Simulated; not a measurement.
# SrGaSiH: doping and the phonons, part 2 of 3

Does heavy doping soften SrGaSiH? The cell was relaxed beforehand at this level; its volume lies 8.2 % under that of the starting entry.

DFT LDA, scalar-relativistic, plane waves, PAW.

So far: The structure; Tight relaxation; Ground state, charge -0.6 e/cell. The relaxed cell has a = 4.109, c = 4.768 Å (conventional setting).

### 4. Phonons, charge -0.6 e/cell

Phonons follow from the second derivative of the energy, found here by linear response.

input.yaml

```yaml
crystal:
  lattice:
    - [4.1094412166, 0.0, 0.0]
    - [-2.0547206083, 3.5588804889, 0.0]
    - [0.0, 0.0, 4.7675703566]
  atoms:
    - { symbol: Sr, position: [0.0, 0.0, -0.0046220311] }
    - { symbol: Ga, position: [0.6666666667, 0.3333333333, 0.546151658] }
    - { symbol: Si, position: [0.3333333333, 0.6666666667, 0.4439184959] }
    - { symbol: H, position: [0.6666666667, 0.3333333333, 0.9114518772] }
total_charge: -0.6
kpoints:
  mp_grid: { grid: [9, 9, 8] }
hamiltonian:
  xc: lda
scf:
  occupations: { method: fermi_dirac, width: 0.1 }
  n_extra_bands: 10
output:
  eigenvalues: true
phonons:
  method: dfpt
```

Run with:

```console
$ dft run input.yaml --threads 4 --pin off --max-ram 8192MiB --backend cpu --events-out ev --progress --plain --runs-dir out
```

Numbers of over 12 decimals in the logs are rounded to 6 here.

The program printed:

```text
[...]
Crystal: 4 atoms, lattice volume = 69.726 Å³
Basis set: ecut = 420 eV, 1347 PW (Γ), exchange–correlation on 60×60×64 points (8 copies of the dense FFT grid, shifted against one another)
Bands: 25, of which v1, the nominal top of the filled ones, is band 14 counted from 1 (13 counted from 0)
Symmetry: 6 space group operations
k-points: 185 of 648 (irreducible under 2 space group operations, time reversal used)
[...]
SCF iter   1: F=—  HF=-7772.845195 eV  |F-HF|=—  |Δ(HF+E_count)|=         —  Δρ=6.96e-2  dr2=2.33e0  ethr=1.77e-3  ⟨swp⟩=7.1  Hψ=28971  notcnv=0  defer=126
[...]
SCF iter  12: F=-7771.893854 eV  HF=-7771.893854 eV  |F-HF|=0.00e0  |Δ(HF+E_count)|=    0.00e0  Δρ=2.31e-8  dr2=1.00e-12  ethr=1.00e-12  ⟨swp⟩=12.9  Hψ=24015  notcnv=0
SCF 1 converged in 12 iterations: F = -7771.893854 eV  dr2 = 1.00e-12
[...]
DFPT response loops at Γ: preconditioner auto → Kerker (q_TF=auto, 2.352 Å⁻¹) (partly filled bands, converged f_vac=0.000); β = 1.00, the filter's whole step (`scf.mixing.beta` (0.50) is not read by the response loops under this deck's `scf.mixing.preconditioner`; to damp them name `kerker` or `kerker_dos`, under which they read `scf.mixing.beta`, and type it under 1.00, their step now; both keys bind the ground state too); Broyden in place of MSR1
SCF converged after 12 iterations
Free energy (F): -7771.893854 eV
[...]
Internal energy: -7771.854107 eV  (E = F + TS)
E sigma→0 (E₀):  -7771.873980 eV
Entropy (-TS):   -0.039747 eV (-9.937 meV/atom)
Fermi energy:    9.721737 eV
[...]
--- Band table (eV; the first three rows and the last of 185) ---
  k-point 0: bands = [... 10 lower, 3.9660, 6.7128, 7.6257, 7.6257, 9.3497, 11.6490, 11.6490, 12.8922, ... 7 higher]
  k-point 1: bands = [... 10 lower, 3.6097, 7.0311, 7.6907, 7.6907, 9.4595, 11.2078, 11.2078, 12.5745, ... 7 higher]
  k-point 2: bands = [... 10 lower, 2.8984, 7.6551, 7.8684, 7.8684, 9.7253, 10.6131, 10.6131, 11.9002, ... 7 higher]
  k-point 184: bands = [... 10 lower, 2.4457, 4.0898, 5.7100, 6.9467, 11.3478, 11.7791, 12.3814, 12.7937, ... 7 higher]
--- Phonons (Γ-DFPT): 8 representative perturbations + reference, on 185 of 648 k-points (Σ response iterations 28) ---
  k mesh reduced under 2 symmetry operations, with k and −k counted as one. Each operation leaves every solved perturbation unchanged. A smaller set is not used because it would not reduce the number of displacements times k-points to solve
  ASR residual: 1.559e-4 → 0.000e0 eV/Å²; symmetrization residual: 2.114e-5 eV/Å²
  ASR residual per site (eV/Å²): 1.56e-4 4.02e-5 5.05e-5 5.96e-5
  Γ frequencies (cm⁻¹): 0.00 0.00 0.00 126.76 126.76 133.87 199.14 328.14 328.14 863.54 863.54 1065.86
  non-analytic LO–TO correction: not included (Born effective charges unavailable; polar crystals: no LO–TO splitting at Γ)
```

Wall time 61 s (4 threads of Arm Neoverse V2, shared host); peak memory 1 GiB; 3.8 min of CPU time.

Numbers from this step:

| Quantity | Value |
| --- | --- |
| point group | 3m |

### 5. Ground state, charge -0.24 e/cell

Edit input.yaml of step 4 so:

```diff
@@ -10,3 +10,3 @@
     - { symbol: H, position: [0.6666666667, 0.3333333333, 0.9114518772] }
-total_charge: -0.6
+total_charge: -0.24
 kpoints:
@@ -19,4 +19,5 @@
 output:
+  forces: true
+  stress: true
   eigenvalues: true
-phonons:
-  method: dfpt
+  populations: true
```

The program printed:

```text
[...]
Crystal: 4 atoms, lattice volume = 69.726 Å³
Basis set: ecut = 420 eV, 1347 PW (Γ)
Bands: 25, of which v1, the nominal top of the filled ones, is band 14 counted from 1 (13 counted from 0)
Symmetry: 6 space group operations
[...]
k-points: 81 of 648 (time reversal used)
[...]
k-point 2: bands = [... 10 lower, 2.9927, 7.7390, 7.9212, 7.9212, 9.7797, 10.6798, 10.6798, 12.0014, ... 7 higher]
  k-point 80: bands = [... 10 lower, 1.1764, 4.2723, 5.1942, 7.1350, 10.9199, 12.9266, 13.0361, 13.7131, ... 7 higher]
--- Löwdin populations: 4 sites ---
  site symbol       q [e]
     0     Sr      8.2505
     1     Ga     13.6522
     2     Si      4.6785
     3      H      1.2949
  spilling = 0.012885 (of n_electrons = 28.240000)
[key lines of the parts left out:]
SCF converged after 8 iterations
Free energy (F): -7775.345907 eV
Fermi energy:    9.416938 eV
P = ⅓ Tr σ = -2.6190 GPa (-26.190 kbar)
```

Elapsed: 4.4 s, on 4 threads; peak memory 0.48 GiB.

### 6. Phonons, charge -0.24 e/cell

Edit input.yaml of step 5 so:

```diff
@@ -19,5 +19,4 @@
 output:
-  forces: true
-  stress: true
   eigenvalues: true
-  populations: true
+phonons:
+  method: dfpt
```

The program printed:

```text
[...]
Crystal: 4 atoms, lattice volume = 69.726 Å³
Basis set: ecut = 420 eV, 1347 PW (Γ), exchange–correlation on 60×60×64 points (8 copies of the dense FFT grid, shifted against one another)
Bands: 25, of which v1, the nominal top of the filled ones, is band 14 counted from 1 (13 counted from 0)
Symmetry: 6 space group operations
k-points: 185 of 648 (irreducible under 2 space group operations, time reversal used)
[...]
k-point 1: bands = [... 10 lower, 3.7012, 7.1168, 7.7474, 7.7474, 9.5192, 11.2700, 11.2700, 12.6719, ... 7 higher]
  k-point 2: bands = [... 10 lower, 2.9927, 7.7390, 7.9213, 7.9213, 9.7797, 10.6798, 10.6798, 12.0013, ... 7 higher]
  k-point 184: bands = [... 10 lower, 2.5135, 4.1573, 5.7624, 7.0511, 11.4172, 11.8617, 12.4758, 12.8562, ... 7 higher]
[...]
ASR residual: 1.867e-4 → 0.000e0 eV/Å²; symmetrization residual: 1.686e-5 eV/Å²
  ASR residual per site (eV/Å²): 1.87e-4 2.64e-5 4.03e-5 2.65e-5
[...]
[key lines of the parts left out:]
SCF converged after 11 iterations
Free energy (F): -7775.345907 eV
Fermi energy:    9.416960 eV
```

Elapsed: 60 s, on 4 threads; peak memory 1 GiB.

### 7. Self-consistent run, charge -0.08 e/cell

Edit input.yaml of step 6 so:

```diff
@@ -10,3 +10,3 @@
     - { symbol: H, position: [0.6666666667, 0.3333333333, 0.9114518772] }
-total_charge: -0.24
+total_charge: -0.08
 kpoints:
@@ -19,4 +19,5 @@
 output:
+  forces: true
+  stress: true
   eigenvalues: true
-phonons:
-  method: dfpt
+  populations: true
```

The program printed:

```text
[...]
Crystal: 4 atoms, lattice volume = 69.726 Å³
Basis set: ecut = 420 eV, 1347 PW (Γ)
Bands: 25, of which v1, the nominal top of the filled ones, is band 14 counted from 1 (13 counted from 0)
Symmetry: 6 space group operations
[...]
k-points: 81 of 648 (time reversal used)
[...]
k-point 2: bands = [... 10 lower, 3.0379, 7.7778, 7.9438, 7.9438, 9.8038, 10.7084, 10.7084, 12.0504, ... 7 higher]
  k-point 80: bands = [... 10 lower, 1.1983, 4.3101, 5.2147, 7.1837, 10.9648, 12.9526, 13.0718, 13.7585, ... 7 higher]
--- Löwdin populations: 4 sites ---
  site symbol       q [e]
     0     Sr      8.2433
     1     Ga     13.5897
     2     Si      4.6479
     3      H      1.2866
  spilling = 0.011128 (of n_electrons = 28.080000)
[key lines of the parts left out:]
SCF converged after 8 iterations
Free energy (F): -7776.831992 eV
Fermi energy:    9.129725 eV
P = ⅓ Tr σ = -0.8614 GPa (-8.614 kbar)
```

It took 4.3 s on 4 threads; peak memory 0.48 GiB.

### 8. Phonons, charge -0.08 e/cell

Edit input.yaml of step 7 so:

```diff
@@ -19,5 +19,4 @@
 output:
-  forces: true
-  stress: true
   eigenvalues: true
-  populations: true
+phonons:
+  method: dfpt
```

The program printed:

```text
[...]
Crystal: 4 atoms, lattice volume = 69.726 Å³
Basis set: ecut = 420 eV, 1347 PW (Γ), exchange–correlation on 60×60×64 points (8 copies of the dense FFT grid, shifted against one another)
Bands: 25, of which v1, the nominal top of the filled ones, is band 14 counted from 1 (13 counted from 0)
Symmetry: 6 space group operations
k-points: 185 of 648 (irreducible under 2 space group operations, time reversal used)
[...]
k-point 1: bands = [... 10 lower, 3.7455, 7.1558, 7.7719, 7.7719, 9.5462, 11.2961, 11.2961, 12.7194, ... 7 higher]
  k-point 2: bands = [... 10 lower, 3.0379, 7.7778, 7.9439, 7.9439, 9.8039, 10.7085, 10.7085, 12.0504, ... 7 higher]
  k-point 184: bands = [... 10 lower, 2.5446, 4.1886, 5.7838, 7.0998, 11.4474, 11.8993, 12.5209, 12.8830, ... 7 higher]
[...]
ASR residual: 8.860e-5 → 0.000e0 eV/Å²; symmetrization residual: 7.134e-6 eV/Å²
  ASR residual per site (eV/Å²): 8.86e-5 4.90e-5 3.10e-5 3.18e-5
[...]
[key lines of the parts left out:]
SCF converged after 11 iterations
Free energy (F): -7776.831992 eV
Fermi energy:    9.129779 eV
```

Wall time 59 s (4 threads); peak memory 1 GiB; 3.7 min of CPU time.

### 9. Ground state, charge 0 e/cell

Edit input.yaml of step 8 so:

```diff
@@ -10,3 +10,2 @@
     - { symbol: H, position: [0.6666666667, 0.3333333333, 0.9114518772] }
-total_charge: -0.08
 kpoints:
@@ -19,4 +18,5 @@
 output:
+  forces: true
+  stress: true
   eigenvalues: true
-phonons:
-  method: dfpt
+  populations: true
```

The program printed:

```text
[...]
Crystal: 4 atoms, lattice volume = 69.726 Å³
Basis set: ecut = 420 eV, 1347 PW (Γ)
Bands: 24, of which v1, the nominal top of the filled ones, is band 14 counted from 1 (13 counted from 0)
Symmetry: 6 space group operations
[...]
k-points: 81 of 648 (time reversal used)
[...]
k-point 2: bands = [... 10 lower, 3.0636, 7.7979, 7.9515, 7.9515, 9.8133, 10.7198, 10.7198, 12.0794, ... 6 higher]
  k-point 80: bands = [... 10 lower, 1.2045, 4.3324, 5.2194, 7.2088, 10.9877, 12.9638, 13.0907, 13.7852, ... 6 higher]
--- Löwdin populations: 4 sites ---
  site symbol       q [e]
     0     Sr      8.2397
     1     Ga     13.5593
     2     Si      4.6296
     3      H      1.2827
  spilling = 0.010307 (of n_electrons = 28.000000)
[key lines of the parts left out:]
SCF converged after 7 iterations
Free energy (F): -7777.550093 eV
Fermi energy:    8.692079 eV
P = ⅓ Tr σ = -0.0054 GPa (-0.054 kbar)
```

It took 3.9 s on 4 threads; peak memory 0.48 GiB.

### 10. Phonons, charge 0 e/cell

Edit input.yaml of step 9 so:

```diff
@@ -18,5 +18,4 @@
 output:
-  forces: true
-  stress: true
   eigenvalues: true
-  populations: true
+phonons:
+  method: dfpt
```

The program printed:

```text
[...]
Crystal: 4 atoms, lattice volume = 69.726 Å³
Basis set: ecut = 420 eV, 1347 PW (Γ), exchange–correlation on 60×60×64 points (8 copies of the dense FFT grid, shifted against one another)
Bands: 24, of which v1, the nominal top of the filled ones, is band 14 counted from 1 (13 counted from 0)
Symmetry: 6 space group operations
k-points: 185 of 648 (irreducible under 2 space group operations, time reversal used)
[...]
k-point 1: bands = [... 10 lower, 3.7707, 7.1760, 7.7809, 7.7809, 9.5575, 11.3051, 11.3051, 12.7478, ... 6 higher]
  k-point 2: bands = [... 10 lower, 3.0636, 7.7979, 7.9514, 7.9514, 9.8133, 10.7197, 10.7197, 12.0794, ... 6 higher]
  k-point 184: bands = [... 10 lower, 2.5590, 4.2051, 5.7892, 7.1254, 11.4604, 11.9177, 12.5469, 12.8921, ... 6 higher]
[...]
ASR residual: 4.955e-5 → 0.000e0 eV/Å²; symmetrization residual: 6.336e-6 eV/Å²
  ASR residual per site (eV/Å²): 4.96e-5 5.06e-6 1.39e-5 6.53e-6
[...]
[key lines of the parts left out:]
SCF converged after 10 iterations
Free energy (F): -7777.550093 eV
Fermi energy:    8.692046 eV
```

Run time: 57 s. Hardware: 4 threads; peak memory 1 GiB.

### 11. Ground state, charge 0.08 e/cell

Edit input.yaml of step 10 so:

```diff
@@ -10,2 +10,3 @@
     - { symbol: H, position: [0.6666666667, 0.3333333333, 0.9114518772] }
+total_charge: 0.08
 kpoints:
@@ -18,4 +19,5 @@
 output:
+  forces: true
+  stress: true
   eigenvalues: true
-phonons:
-  method: dfpt
+  populations: true
```

The program printed:

```text
[...]
Crystal: 4 atoms, lattice volume = 69.726 Å³
Basis set: ecut = 420 eV, 1347 PW (Γ)
Bands: 24, of which v1, the nominal top of the filled ones, is band 14 counted from 1 (13 counted from 0)
Symmetry: 6 space group operations
[...]
k-points: 81 of 648 (time reversal used)
[...]
k-point 2: bands = [... 10 lower, 3.0630, 7.7982, 7.9572, 7.9572, 9.8210, 10.7381, 10.7381, 12.1008, ... 6 higher]
  k-point 80: bands = [... 10 lower, 1.2025, 4.3348, 5.2331, 7.2150, 11.0097, 12.9771, 13.1098, 13.8149, ... 6 higher]
--- Löwdin populations: 4 sites ---
  site symbol       q [e]
     0     Sr      8.2358
     1     Ga     13.5433
     2     Si      4.5938
     3      H      1.2686
  spilling = 0.009980 (of n_electrons = 27.920000)
[key lines of the parts left out:]
SCF converged after 8 iterations
Free energy (F): -7778.219162 eV
Fermi energy:    8.197239 eV
P = ⅓ Tr σ = 0.9142 GPa (9.142 kbar)
```

Run time: 4.3 s. Hardware: 4 threads; peak memory 0.48 GiB.

### 12. Phonons, charge 0.08 e/cell

Edit input.yaml of step 11 so:

```diff
@@ -19,5 +19,4 @@
 output:
-  forces: true
-  stress: true
   eigenvalues: true
-  populations: true
+phonons:
+  method: dfpt
```

The program printed:

```text
[...]
Crystal: 4 atoms, lattice volume = 69.726 Å³
Basis set: ecut = 420 eV, 1347 PW (Γ), exchange–correlation on 60×60×64 points (8 copies of the dense FFT grid, shifted against one another)
Bands: 24, of which v1, the nominal top of the filled ones, is band 14 counted from 1 (13 counted from 0)
Symmetry: 6 space group operations
k-points: 185 of 648 (irreducible under 2 space group operations, time reversal used)
[...]
k-point 1: bands = [... 10 lower, 3.7671, 7.1802, 7.7876, 7.7876, 9.5669, 11.3222, 11.3222, 12.7684, ... 6 higher]
  k-point 2: bands = [... 10 lower, 3.0630, 7.7982, 7.9573, 7.9573, 9.8211, 10.7381, 10.7381, 12.1007, ... 6 higher]
  k-point 184: bands = [... 10 lower, 2.5581, 4.2114, 5.8017, 7.1317, 11.4745, 11.9395, 12.5663, 12.9084, ... 6 higher]
[...]
ASR residual: 4.343e-5 → 0.000e0 eV/Å²; symmetrization residual: 8.677e-6 eV/Å²
  ASR residual per site (eV/Å²): 4.34e-5 3.97e-6 9.56e-6 5.95e-6
[...]
[key lines of the parts left out:]
SCF converged after 12 iterations
Free energy (F): -7778.219162 eV
Fermi energy:    8.197285 eV
```

Wall time 58 s (4 threads); peak memory 1 GiB; 3.6 min of CPU time.

### 13. Ground state, charge 0.24 e/cell

Edit input.yaml of step 12 so:

```diff
@@ -10,3 +10,3 @@
     - { symbol: H, position: [0.6666666667, 0.3333333333, 0.9114518772] }
-total_charge: 0.08
+total_charge: 0.24
 kpoints:
@@ -19,4 +19,5 @@
 output:
+  forces: true
+  stress: true
   eigenvalues: true
-phonons:
-  method: dfpt
+  populations: true
```

The program printed:

```text
[...]
Crystal: 4 atoms, lattice volume = 69.726 Å³
Basis set: ecut = 420 eV, 1347 PW (Γ)
Bands: 24, of which v1, the nominal top of the filled ones, is band 14 counted from 1 (13 counted from 0)
Symmetry: 6 space group operations
[...]
k-points: 81 of 648 (time reversal used)
[...]
k-point 2: bands = [... 10 lower, 3.0745, 7.8032, 7.9648, 7.9648, 9.8334, 10.7733, 10.7733, 12.1451, ... 6 higher]
  k-point 80: bands = [... 10 lower, 1.1933, 4.3534, 5.2569, 7.2246, 11.0542, 13.0013, 13.1480, 13.8761, ... 6 higher]
--- Löwdin populations: 4 sites ---
  site symbol       q [e]
     0     Sr      8.2282
     1     Ga     13.5092
     2     Si      4.5164
     3      H      1.2462
  spilling = 0.009364 (of n_electrons = 27.760000)
[key lines of the parts left out:]
SCF converged after 9 iterations
Free energy (F): -7779.507178 eV
Fermi energy:    7.948440 eV
P = ⅓ Tr σ = 2.8672 GPa (28.672 kbar)
```

It took 4.4 s on 4 threads; peak memory 0.48 GiB; 16 s of CPU time.

### 14. Phonons, charge 0.24 e/cell

Edit input.yaml of step 13 so:

```diff
@@ -19,5 +19,4 @@
 output:
-  forces: true
-  stress: true
   eigenvalues: true
-  populations: true
+phonons:
+  method: dfpt
```

The program printed:

```text
[...]
Crystal: 4 atoms, lattice volume = 69.726 Å³
Basis set: ecut = 420 eV, 1347 PW (Γ), exchange–correlation on 60×60×64 points (8 copies of the dense FFT grid, shifted against one another)
Bands: 24, of which v1, the nominal top of the filled ones, is band 14 counted from 1 (13 counted from 0)
Symmetry: 6 space group operations
k-points: 185 of 648 (irreducible under 2 space group operations, time reversal used)
[...]
k-point 1: bands = [... 10 lower, 3.7747, 7.1903, 7.7973, 7.7973, 9.5825, 11.3542, 11.3542, 12.8111, ... 6 higher]
  k-point 2: bands = [... 10 lower, 3.0744, 7.8032, 7.9648, 7.9648, 9.8334, 10.7733, 10.7733, 12.1451, ... 6 higher]
  k-point 184: bands = [... 10 lower, 2.5610, 4.2309, 5.8227, 7.1437, 11.5014, 11.9832, 12.6072, 12.9383, ... 6 higher]
[...]
ASR residual: 2.760e-5 → 0.000e0 eV/Å²; symmetrization residual: 9.327e-6 eV/Å²
  ASR residual per site (eV/Å²): 2.76e-5 1.31e-5 2.65e-6 5.78e-6
[...]
[key lines of the parts left out:]
SCF converged after 13 iterations
Free energy (F): -7779.507178 eV
Fermi energy:    7.948438 eV
```

The job ended after 59 s (4 threads; peak memory 1 GiB; 3.7 min of CPU time).

(Continued in part 3 of 3.)

[Launcher and loader lines and one remark on files are left out of these logs.]

[Logs are printed without paths, hosts, clocks, repeated set-up lines and the standing remarks that a program may print on its own settings, such as how far it seeks lower states.]

[Hosts, paths, dates, database ids (printed as entryN), source tags and the programs' standing remarks are cut or masked in the printed files.]
